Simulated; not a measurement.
**NiTe2 (Melonite): parallel and opposed starts**

Several magnetic starts are tried on NiTe2 (Melonite).

Calculated with an electronic-structure code; PBEsol with U = 4.8 eV on Ni d, ortho-atomic projectors; plane waves, U on orthogonalised atomic orbitals unless named otherwise, collinear spin, no spin–orbit coupling.

This is a report of a sequence of runs, with most program output left out.

The database entry behind the starting cell differs from later determinations by our own check (c about 0.7 % long), so it need not match the best structure at ambient conditions.

### Step 1. The structure

It takes space group P-3m1 (No. 164, trigonal). The conventional cell has a = 3.861 Å, b = 3.861 Å, c = 5.297 Å, α = 90.00°, β = 90.00°, γ = 120.00°. Nearest to Ni lie 6 Te at 2.59 Å. Te has 3 Ni at 2.59 Å nearest. Farther neighbours and most contacts between anions are not listed.

### Step 2. A first run with parallel moments

One run in the crystal's own cell, under PBEsol with U = 4.8 eV on Ni d, ortho-atomic projectors, shows which elements keep a moment. Transition or f elements with 0.3 μB or more enter the spin model; moments induced on other atoms do not.

Input file input.yaml:

```yaml
crystal:
  lattice:
    - [3.861, 0.0, 0.0]
    - [-1.9305, 3.343724084, 0.0]
    - [0.0, 0.0, 5.297]
  atoms:
    - { symbol: Ni, position: [0.0, 0.0, 0.0], spin: 2.0 }
    - { symbol: Te, position: [0.333333333, 0.666666667, 0.25] }
    - { symbol: Te, position: [0.666666667, 0.333333333, 0.75] }
magnetization:
  spin_polarized: true
kpoints:
  mp_grid: { grid: [8, 8, 5] }
hamiltonian:
  xc: pbesol
  hubbard:
    sites: [{ species: Ni, l: d, u_eff: 4.8 }]
    projectors: ortho-atomic
scf:
  occupations: { method: fermi_dirac, width: 0.05 }
output:
  eigenvalues: true
```

Launch:

```console
dft run input.yaml --threads 4 --pin off --max-ram 8192MiB --backend cpu --events-out ev --progress --plain --runs-dir out
```

Wall time 15 s (4 threads of Intel Xeon 6975P-C (Granite Rapids), shared host); peak memory 0.9 GiB.

Spin moment in the sphere by atom:

```
atom  spin moment in the sphere (μB)
 Ni1                           0.190
 Te2                           0.001
 Te3                           0.001
```

The run ends ferromagnetic; no element reaches 0.3 μB.

### Step 3. Parallel start

The parallel start is run again with a narrower occupation width, which is kinder to small moments.

input.yaml, as its differences from that of step 2:

```diff
@@ -19,3 +19,3 @@
 scf:
-  occupations: { method: fermi_dirac, width: 0.05 }
+  occupations: { method: fermi_dirac, width: 0.04 }
 output:
```

Elapsed: 16 s, on 4 threads; peak memory 0.89 GiB.

Spin moment in the sphere by atom:

```
atom  spin moment in the sphere (μB)
 Ni1                           0.224
 Te2                           0.002
 Te3                           0.002
```

The run ends ferromagnetic.

### Step 4. Compensated q=(0,1/2,1/2) +− start

Some crystals lose a parallel moment but keep an opposed one, so this pattern is tried.

input.yaml, the sections that differ from step 3:

```yaml
crystal:
  lattice:
    - [3.861, 0.0, 0.0]
    - [-3.861, 6.687448168, 0.0]
    - [-1.9305, 3.343724084, 5.297]
  atoms:
    - { symbol: Ni, position: [0.0, 0.0, 0.0], spin: 2.0 }
    - { symbol: Ni, position: [0.0, 0.5, 0.0], spin: -2.0 }
    - { symbol: Te, position: [0.333333333, 0.2083333335, 0.25] }
    - { symbol: Te, position: [0.333333333, 0.7083333335, 0.25] }
    - { symbol: Te, position: [0.666666667, 0.7916666665, 0.75] }
    - { symbol: Te, position: [0.666666667, 0.2916666665, 0.75] }
kpoints:
  mp_grid: { grid: [10, 5, 10] }
output:
  eigenvalues: true
  write_density: true
  write_potential: true
  elf: true
  volumetric_format: npy
# magnetization, hamiltonian, scf: as in step 3
```

The job ended after 1.7 min (4 threads; peak memory 3.3 GiB).

No atom keeps a moment above 0.05 μB.

The run ends non-magnetic.

### Step 5. Compensated q=(0,0,1/2) +− start

This run holds the same structure in another cell (b 7.722 → 3.861 Å, c 6.555 → 10.594 Å, α 53.9 → 90.0°, β 107.1 → 90.0°).

input.yaml, the sections that differ from step 4:

```yaml
crystal:
  lattice:
    - [3.861, 0.0, 0.0]
    - [-1.9305, 3.343724084, 0.0]
    - [0.0, 0.0, 10.594]
  atoms:
    - { symbol: Ni, position: [0.0, 0.0, 0.0], spin: 2.0 }
    - { symbol: Ni, position: [0.0, 0.0, 0.5], spin: -2.0 }
    - { symbol: Te, position: [0.333333333, 0.666666667, 0.125] }
    - { symbol: Te, position: [0.333333333, 0.666666667, 0.625] }
    - { symbol: Te, position: [0.666666667, 0.333333333, 0.375] }
    - { symbol: Te, position: [0.666666667, 0.333333333, 0.875] }
kpoints:
  mp_grid: { grid: [8, 8, 3] }
output:
  eigenvalues: true
# magnetization, hamiltonian, scf: as in step 4
```

It took 56 s on 4 threads; peak memory 1.7 GiB; 3.4 min of CPU time.

No atom keeps a moment above 0.05 μB.

The run ends non-magnetic.

### Step 6. Results

- start “parallel +”: ferromagnetic, largest moment 0.224 μB, 1.5 meV an atom
- start “compensated q=(0,1/2,1/2) +−”: non-magnetic, largest moment 0 μB, 0.0 meV an atom
- start “compensated q=(0,0,1/2) +−”: non-magnetic, largest moment 0 μB, 3.0 meV an atom

In words: NiTe2 (Melonite) kept no moment of 0.3 μB in the first parallel run. Of the further starts the lowest ends non-magnetic. Moments of this size hang on the mesh and the occupation width. Energies are taken at zero occupation width, and those of different cells carry their own mesh errors.

[Logs and program files are shortened in this print: banners, set-up blocks, solver, clock and traceback lines can be left out without a mark of their own.]

[Logs are printed without paths, hosts, clocks, repeated set-up lines and the standing remarks that a program may print on its own settings, such as how far it seeks lower states.]

[Hosts, paths, dates, database ids (printed as entryN), source tags and the programs' standing remarks are cut or masked in the printed files.]

[Where a cell is said to come from a database of computed structures, the database is the Materials Project.]
